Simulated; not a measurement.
## Al2O3 (R-3c): V_O, q = 0

How does the lattice of Al2O3 (R-3c) respond to V_O at charge 0, and which states lie at the filling edge? The model is a cell of 80 host atoms with 1 O taken out.

Calculated with an electronic-structure code; plane-wave PAW DFT, r2SCAN; relaxation and single points of a defect supercell.

### 1. The starting structure

The cell holds 79 atoms: 32 Al and 47 O. Cell: a = 10.259 Å, b = 10.259 Å, c = 10.259 Å, α = 55.3°, β = 55.3°, γ = 55.3°. It derives from Al2O3 (space group R-3c). Nearest the centre at fractional (0.625, 0.278, 0.472): Al41 at 1.86 Å, Al2 at 1.86 Å, Al53 at 1.97 Å, Al52 at 1.97 Å, O16 at 2.53 Å, O79 at 2.53 Å, O57 at 2.62 Å, O18 at 2.62 Å.

As a file:

```xyz
79
Lattice="4.7587 2.7475 8.6632 -4.7587 2.7475 8.6632 0.0000 -5.4949 8.6632" Properties=species:S:1:pos:R:3 pbc="T T T"
Al    0.0000    0.0000    8.4218
Al    0.0000    0.0000   11.0704
Al    0.0000    0.0000    1.9244
Al    0.0000    0.0000    4.5730
O     0.9215   -1.3737    5.4145
O     1.6504    0.1111    7.5803
O    -1.6504   -0.1111    5.4145
O     0.7290    1.4849    5.4145
O    -0.7290   -1.4849    7.5803
O    -0.9215    1.3737    7.5803
Al    0.0000   -2.7475   12.7534
Al    0.0000   -2.7475   15.4020
Al    0.0000   -2.7475    6.2560
Al    0.0000   -2.7475    8.9046
O     0.9215   -4.1212    9.7461
O     1.6504   -2.6363   11.9119
O    -1.6504   -2.8586    9.7461
O     0.7290   -1.2626    9.7461
O    -0.7290   -4.2323   11.9119
O    -0.9215   -1.3737   11.9119
Al   -2.3794    1.3737   12.7534
Al   -2.3794    1.3737   15.4020
Al   -2.3794    1.3737    6.2560
Al   -2.3794    1.3737    8.9046
O    -1.4579    0.0000    9.7461
O    -0.7290    1.4849   11.9119
O    -4.0298    1.2626    9.7461
O    -1.6504    2.8586    9.7461
O    -3.1083   -0.1111   11.9119
O    -3.3008    2.7475   11.9119
Al   -2.3794   -1.3737   17.0850
Al   -2.3794   -1.3737   19.7336
Al   -2.3794   -1.3737   10.5876
Al   -2.3794   -1.3737   13.2362
O    -1.4579   -2.7475   14.0777
O    -0.7290   -1.2626   16.2435
O    -4.0298   -1.4849   14.0777
O    -1.6504    0.1111   14.0777
O    -3.1083   -2.8586   16.2435
O    -3.3008    0.0000   16.2435
Al    2.3794    1.3737   12.7534
Al    2.3794    1.3737   15.4020
Al    2.3794    1.3737    6.2560
Al    2.3794    1.3737    8.9046
O     3.3008    0.0000    9.7461
O     4.0298    1.4849   11.9119
O     0.7290    1.2626    9.7461
O     3.1083    2.8586    9.7461
O     1.4579    2.7475   11.9119
Al    2.3794   -1.3737   17.0850
Al    2.3794   -1.3737   19.7336
Al    2.3794   -1.3737   10.5876
Al    2.3794   -1.3737   13.2362
O     3.3008   -2.7475   14.0777
O     4.0298   -1.2626   16.2435
O     0.7290   -1.4849   14.0777
O     3.1083    0.1111   14.0777
O     1.6504   -2.8586   16.2435
O     1.4579    0.0000   16.2435
Al    0.0000    2.7475   17.0850
Al    0.0000    2.7475   19.7336
Al    0.0000    2.7475   10.5876
Al    0.0000    2.7475   13.2362
O     0.9215    1.3737   14.0777
O     1.6504    2.8586   16.2435
O    -1.6504    2.6363   14.0777
O     0.7290    4.2323   14.0777
O    -0.7290    1.2626   16.2435
O    -0.9215    4.1212   16.2435
Al    0.0000    0.0000   21.4166
Al    0.0000    0.0000   24.0652
Al    0.0000    0.0000   14.9192
Al    0.0000    0.0000   17.5678
O     0.9215   -1.3737   18.4093
O     1.6504    0.1111   20.5751
O    -1.6504   -0.1111   18.4093
O     0.7290    1.4849   18.4093
O    -0.7290   -1.4849   20.5751
O    -0.9215    1.3737   20.5751
```

Screening for the image-charge correction: ε∞ = (3.28, 3.28, 3.25), ε0 = (9.55, 9.55, 11.60), computed on the host (DFPT, PBEsol).

The cell's shortest repeat is 9.5 Å.

### 2. Relaxing the atoms, r2SCAN

Random displacements of about 0.05 Å break the site symmetry at the start, so that the relaxation can reach a distorted minimum if there is one. Forces are taken at one point at (¼, ¼, ¼).

q0.relax/input.yaml

```yaml
crystal:
  lattice:
    - [2.37936662, 1.37372796, 4.3315957]
    - [-2.37936662, 1.37372796, 4.3315957]
    - [0.0, -2.74745592, 4.3315957]
  atoms:
    - { symbol: Al, position: [0.6480888, 0.6480888, 0.6480888] }
    - { symbol: Al, position: [0.8519112, 0.8519112, 0.8519112] }
    - { symbol: Al, position: [0.1480888, 0.1480888, 0.1480888] }
    - { symbol: Al, position: [0.3519112, 0.3519112, 0.3519112] }
    - { symbol: O, position: [0.44363392, 0.05636608, 0.75] }
    - { symbol: O, position: [0.94363392, 0.25, 0.55636608] }
    - { symbol: O, position: [0.05636608, 0.75, 0.44363392] }
    - { symbol: O, position: [0.75, 0.44363392, 0.05636608] }
    - { symbol: O, position: [0.25, 0.55636608, 0.94363392] }
    - { symbol: O, position: [0.55636608, 0.94363392, 0.25] }
  supercell: [2, 2, 2]
  defects: [{ vacancy: 48 }]
basis:
  ecutwfc: 500
  xc_grid: 2
hamiltonian:
  xc: r2scan
kpoints:
  mp_grid: { grid: [1, 1, 1], shift: [0.25, 0.25, 0.25] }
scf:
  occupations: { method: fixed }
  max_iter: 100
output:
  forces: true
  charged_corrections: { epsilon: [3.28, 3.28, 3.25], static_epsilon: [9.55, 9.55, 11.6] }
relax:
  f_tol: 0.02
  max_steps: 80
  random_displacement: { amplitude: 0.05, seed: 130 }
checkpoint:
  write: "../q0.relax.run"
  compress: false
  write_wavefunctions: true
  write_every: 100000
```

Command:

```sh
$ dft run input.yaml --threads 4 --pin off --max-ram 6594MiB --backend cpu --events-out ev --progress --plain --runs-dir out
```

Numbers of over 12 decimals in the logs are rounded to 6 here.

Output:

```text
[... repeated set-up lines and file paths are left out, and long positions are rounded to six places ...]
Engine: dft, aarch64-unknown-linux-gnu
Pseudopotentials: kind: paw
Pseudopotential: Al, paw, valence charge 3, recommended cutoff 500 eV (meta_gga), Al.paw
Pseudopotential: O, paw, valence charge 6, recommended cutoff 500 eV (meta_gga), O.paw
Functional definition: r2SCAN
  parameter k0 = 0.174
  parameter k1 = 0.065
  parameter a1 = 4.9479
  exchange = r2scan_x(k0 = k0, k1 = k1, a1 = a1)
  correlation = r2scan_c
Crystal: 79 atoms, lattice volume = 679.597 Å³
Basis set: ecut = 500 eV, 17281 PW (Γ), exchange–correlation on 150×150×150 points (8 copies of the dense FFT grid, shifted against one another)
Bands: 268, of which v1, the nominal top of the filled ones, is band 189 counted from 1 (188 counted from 0)
Symmetry: 1 space group operations
k-points: 1
Non-local potential: Al, projectors of the file, l = 0: 2, l = 1: 2, l = 2: 1
Non-local potential: O, projectors of the file, l = 0: 2, l = 1: 2, l = 2: 1
PAW form: soft (Blöchl's): semilocal exchange-correlation on the pseudo side does not see the compensation charge
PAW frozen core: Al, regenerated for the run's functional (the file was generated under x = pbe(κ = 0.804, μ = 0.219515), c = pbe(β = 0.066725))
PAW frozen core: O, regenerated for the run's functional (the file was generated under x = pbe(κ = 0.804, μ = 0.219515), c = pbe(β = 0.066725))
PAW one-centre angular grid: Al, 302 points (default); XC on 160 Gauss nodes
PAW one-centre angular grid: O, 302 points (default); XC on 160 Gauss nodes
Initial density: superposition of atomic densities (neutral atoms: chi_scale 0, normalization atom), corrected by the library's trained network
Initial wavefunctions: pseudopotential atomic-orbital guess
Functional: x = r2scan, c = r2scan; τ floored in thin density (d = 2e-4 eV/Å³)
SCF iter   1: F=—  HF=-44145.383698 eV  |F-HF|=—  |Δ(HF+E_count)|=         —  Δρ=8.53e-3  dr2=5.14e-1  dr2_τ=4.99e0  ethr=1.77e-3  ⟨swp⟩=5.0  Hψ=865  notcnv=0  defer=77
preconditioner: auto → Resta (q_TF=auto, 2.474 Å⁻¹)  ε∞=3.1  [insulator: Δε(μ)=4.676 eV  Ē_g=18.935 eV  n_scr=174 (ndim 8)  ℏωp=27.7 eV  f_vac=0.000  ε∞_Penn≈3.1]
SCF iter   2: F=—  HF=-44149.461799 eV  |F-HF|=—  |Δ(HF+E_count)|=    4.08e0  Δρ=5.93e-3  dr2=1.92e-1  dr2_τ=9.14e-3  ethr=1.36e-4  ⟨swp⟩=3.0  Hψ=471  notcnv=0  defer=77
SCF iter   3: F=—  HF=-44149.435587 eV  |F-HF|=—  |Δ(HF+E_count)|=   2.62e-2  Δρ=2.02e-3  dr2=1.96e-2  dr2_τ=2.43e-3  ethr=5.08e-5  ⟨swp⟩=3.0  Hψ=384  notcnv=0  defer=77
SCF iter   4: F=—  HF=-44149.432517 eV  |F-HF|=—  |Δ(HF+E_count)|=   3.07e-3  Δρ=8.01e-4  dr2=3.27e-3  dr2_τ=6.47e-4  ethr=5.19e-6  ⟨swp⟩=2.0  Hψ=385  notcnv=0  defer=77
SCF iter   5: F=—  HF=-44149.431741 eV  |F-HF|=—  |Δ(HF+E_count)|=   7.77e-4  Δρ=2.64e-4  dr2=4.35e-4  dr2_τ=1.32e-5  ethr=8.65e-7  ⟨swp⟩=3.0  Hψ=446  notcnv=0  defer=77
SCF iter   6: F=—  HF=-44149.431643 eV  |F-HF|=—  |Δ(HF+E_count)|=   9.73e-5  Δρ=6.46e-5  dr2=1.97e-5  dr2_τ=2.47e-6  ethr=1.15e-7  ⟨swp⟩=2.0  Hψ=381  notcnv=0  defer=77
SCF iter   7: F=-44149.431640 eV  HF=-44149.431640 eV  |F-HF|=2.76e-7  |Δ(HF+E_count)|=   3.38e-6  Δρ=1.20e-5  dr2=7.23e-7  dr2_τ=8.88e-8  ethr=2.65e-9  ⟨swp⟩=4.0  Hψ=764  notcnv=0
SCF 1 converged in 7 iterations: F = -44149.431640 eV  dr2 = 7.23e-7
  greatest PAW one-centre occupation: 0.868 electrons in one spin orbital (limit 2), on the O atom at site 25 (counted from 0), in its partial waves of l = 0
relax step   1: F+E_penalty+E_count = -44149.43163968 eV  Δ(F+E_penalty+E_count) = +0.000e0 eV  max|allowed force component| = 1.666e0 eV/Å  Δτ_max = 0.0000 Å  (7 SCF iters, dr2 threshold 1.00e-5 eV, accepted)
[... the SCF cycles and remarks between the steps are left out from here to the last step ...]
relax step   2: F+E_penalty+E_count = -44150.63702098 eV  Δ(F+E_penalty+E_count) = -1.205e0 eV  max|allowed force component| = 1.093e0 eV/Å  Δτ_max = 0.0476 Å  (6 SCF iters, dr2 threshold 1.00e-4 eV, accepted)
relax step   3: F+E_penalty+E_count = -44151.40682597 eV  Δ(F+E_penalty+E_count) = -7.698e-1 eV  max|allowed force component| = 8.304e-2 eV/Å  Δτ_max = 0.0497 Å  (6 SCF iters, dr2 threshold 7.46e-5 eV, accepted)
relax step   4: F+E_penalty+E_count = -44151.40927237 eV  Δ(F+E_penalty+E_count) = -2.446e-3 eV  max|allowed force component| = 1.926e-2 eV/Å  Δτ_max = 0.0085 Å  (6 SCF iters, dr2 threshold 4.31e-7 eV, accepted)
iter 1 solved again at ethr=3.90e-12 eV; its pass at ethr=3.10e-3 eV (dr2=1.47e-8 eV) is discarded
SCF iter   1: F=—  HF=-44151.409272 eV  |F-HF|=—  |Δ(HF+E_count)|=         —  Δρ=2.03e-6  dr2=1.47e-8  dr2_τ=1.85e-9  ethr=3.90e-12  ⟨swp⟩=1.0  Hψ=610  notcnv=0  defer=74
SCF iter   2: F=-44151.409272 eV  HF=-44151.409272 eV  |F-HF|=6.55e-11  |Δ(HF+E_count)|=  7.35e-10  Δρ=9.72e-7  dr2=3.31e-9  dr2_τ=2.67e-10  ethr=3.89e-12  ⟨swp⟩=3.0  Hψ=488  notcnv=0
SCF 5 converged in 2 iterations: F = -44151.409272 eV  dr2 = 3.31e-9
relax step   5: F+E_penalty+E_count = -44151.40927238 eV  Δ(F+E_penalty+E_count) = -3.216e-9 eV  max|allowed force component| = 1.926e-2 eV/Å  Δτ_max = 0.0000 Å  (2 SCF iters, accepted)
NSCF: frozen V_eff on 1 k-points
the band table was solved once a step of the walk had ended and its energy, with any forces and stress, was formed, with the checks that follow a solve (1411 applications of the Hamiltonian). They found nothing against the state; [...]
iter 1 solved again at ethr=1.00e-12 eV; its pass at ethr=3.10e-3 eV (dr2=3.31e-9 eV) is discarded
SCF iter   1: F=—  HF=-44151.409272 eV  |F-HF|=—  |Δ(HF+E_count)|=         —  Δρ=9.72e-7  dr2=3.30e-9  dr2_τ=2.72e-10  ethr=1.00e-12  ⟨swp⟩=2.0  Hψ=931  notcnv=0
SCF iter   2: F=-44151.409272 eV  HF=-44151.409272 eV  |F-HF|=1.89e-10  |Δ(HF+E_count)|=  1.67e-10  Δρ=4.98e-7  dr2=9.84e-10  dr2_τ=6.28e-11  ethr=1.00e-12  ⟨swp⟩=2.0  Hψ=461  notcnv=0
SCF 6 converged in 2 iterations: F = -44151.409272 eV  dr2 = 9.84e-10
NSCF: frozen V_eff on 1 k-points
the band table was solved once a step of the walk had ended and its energy, with any forces and stress, was formed, with the checks that follow a solve (914 applications of the Hamiltonian). They found nothing against the state; [...]
SCF converged after 2 iterations
Free energy (F): -44151.409272 eV
Harris-Foulkes:  -44151.409272 eV  (|F-HF|=1.89e-10)
Internal energy: -44151.409272 eV  (E = F + TS)
E sigma→0 (E₀):  -44151.409272 eV
Fermi energy:    9.815297 eV
--- Per-component energies (eV) ---
  E_band       = 243.549875
  E_kinetic    = 9358.286364
  E_local      = -15938.993067  (includes V_loc(G=0)·N_el)
  E_nonlocal   = 2499.511341
  E_hartree    = 5981.750656
  E_xc         = -4734.260774
  E_vxc        = -6120.901422  (∫ρ·V_xc dr)
  E_paw        = -22692.209851  (= ΣΔE_a)
  E_vpaw       = -1888.533135  (= ΣTr[D̂ρ^β])
  E_aug_tail   = 0.048390  (compensation charges beyond the density's cutoff)
  E_vtau       = 370.630072  (kinetic-family band-sum trace: ∫τ·v_τ [+ j·A + Jᵃ·Aᵃ] dr)
  E_ewald      = -18622.117652
  E_core_change = -3.424680  (= ΣΔE_core)
  E_smearing   = -0.000000  (= −TS)
  E_closure    = -0.000000  (closes the sum)
  Σ components = -44151.409272   (vs F -44151.409272, Δ=0.00e0)
--- Forces (eV/Å), atoms counted from 1 ---
  atom   1  Al     0.00009100     0.00288696    -0.00350169
  atom   2  Al    -0.00903428    -0.00091782    -0.00497507
  [... 13 atoms left out ...]
  atom  16  O      0.00084495     0.01926246     0.00087255
  [... 1 atom left out ...]
  atom  18  O      0.00349330     0.00766384     0.01360041
  [... 22 atoms left out ...]
  atom  41  Al     0.00586854     0.00217739     0.00150663
  [... 3 atoms left out ...]
  atom  45  O     -0.00573268    -0.00083871     0.00822876
  [... 6 atoms left out ...]
  atom  52  Al     0.00657413    -0.00775119    -0.00864705
  atom  53  Al     0.00581910    -0.00790962     0.00515612
  [... 2 atoms left out ...]
  atom  56  O      0.00458661     0.00931832    -0.00781352
  atom  57  O     -0.00834367     0.00261944    -0.00952752
  [... 21 atoms left out ...]
  atom  79  O     -0.01098550     0.00580857     0.00226206
  max |Σ_I F_I| component: 1.26e-3 eV/Å
--- Band table (eV) ---
  k-point 0: bands = ["-12.8524", "-12.3436", "-11.9177", "-11.9103", [... 260 left out ...] "21.3711", "21.5407", "21.6173", "21.6671"]
--- Relaxed structure (5 steps of the walk, 5 accepted, 0 SCFs on fresh bases) ---
  F+E_penalty+E_count = -44151.40927238 eV   max|allowed force component| = 1.926e-2 eV/Å
  atoms:
    - { symbol: Al, position: [0.324167, 0.324732, 0.323940] }
    - { symbol: Al, position: [0.436338, 0.419370, 0.426779] }
    [... 13 atoms left out ...]
    - { symbol: O, position: [0.472838, 0.125689, 0.775844] }
    [... 1 atom left out ...]
    - { symbol: O, position: [0.376347, 0.220136, 0.527713] }
    [... 22 atoms left out ...]
    - { symbol: Al, position: [0.813940, 0.322358, 0.329612] }
    [... 3 atoms left out ...]
    - { symbol: O, position: [0.721620, 0.028632, 0.374699] }
    [... 6 atoms left out ...]
    - { symbol: Al, position: [0.573900, 0.072045, 0.574519] }
    - { symbol: Al, position: [0.676182, 0.174600, 0.677065] }
    [... 2 atoms left out ...]
    - { symbol: O, position: [0.528452, 0.374397, 0.720481] }
    - { symbol: O, position: [0.873739, 0.221382, 0.528952] }
    [... 21 atoms left out ...]
    - { symbol: O, position: [0.777204, 0.973316, 0.623386] }
```

The job ended after 74 s (4 threads of Arm Neoverse V2, shared host; peak memory 1.8 GiB).

The steps of the relaxation:

| step | energy less that of the first step (eV) | largest force component (eV/Å) |
| --- | --- | --- |
| 1 | 0.0000 | 1.6658 |
| 2 | -1.2054 | 1.0925 |
| 3 | -1.9752 | 0.0830 |
| 4 | -1.9776 | 0.0193 |
| 5 | -1.9776 | 0.0193 |

The atoms that moved most (Å, from the sites as typed, ahead of the random displacement, the mean shift of all atoms taken out):

| atom | dx | dy | dz | length |
| --- | --- | --- | --- | --- |
| Al2 | 0.078 | 0.004 | 0.047 | 0.092 |
| Al41 | -0.042 | -0.065 | -0.046 | 0.090 |
| Al33 | 0.017 | 0.015 | -0.002 | 0.022 |
| Al4 | -0.021 | -0.007 | 0.002 | 0.022 |
| O79 | -0.014 | 0.009 | -0.002 | 0.017 |
| O16 | -0.001 | 0.016 | 0.002 | 0.016 |
| Al1 | -0.005 | 0.001 | 0.014 | 0.014 |
| Al53 | 0.005 | -0.011 | 0.007 | 0.014 |

The largest force component ends at 0.0193 eV/Å, within the tolerance of 0.02 eV/Å. The energy fell by 1.98 eV, counted from the randomly displaced start.

The atoms nearest to the centre after the run:

| atom | distance (Å) |
| --- | --- |
| Al41 | 1.765 |
| Al2 | 1.766 |
| Al53 | 1.978 |
| Al52 | 1.988 |
| O16 | 2.508 |
| O79 | 2.510 |
| O57 | 2.611 |
| O18 | 2.620 |

(Part 1 of 2 ends here.)

[Logs are printed without paths, hosts, clocks, repeated set-up lines and the standing remarks that a program may print on its own settings, such as how far it seeks lower states.]

[Hosts, paths, dates, database ids (printed as entryN), source tags and the programs' standing remarks are cut or masked in the printed files.]

[A defect's name tells the site on which it was built; relaxed atoms can leave that site.]

[For some hosts the program warned that the k-mesh of the response run may be too coarse for force constants and the static dielectric constant; such warnings are not shown here.]
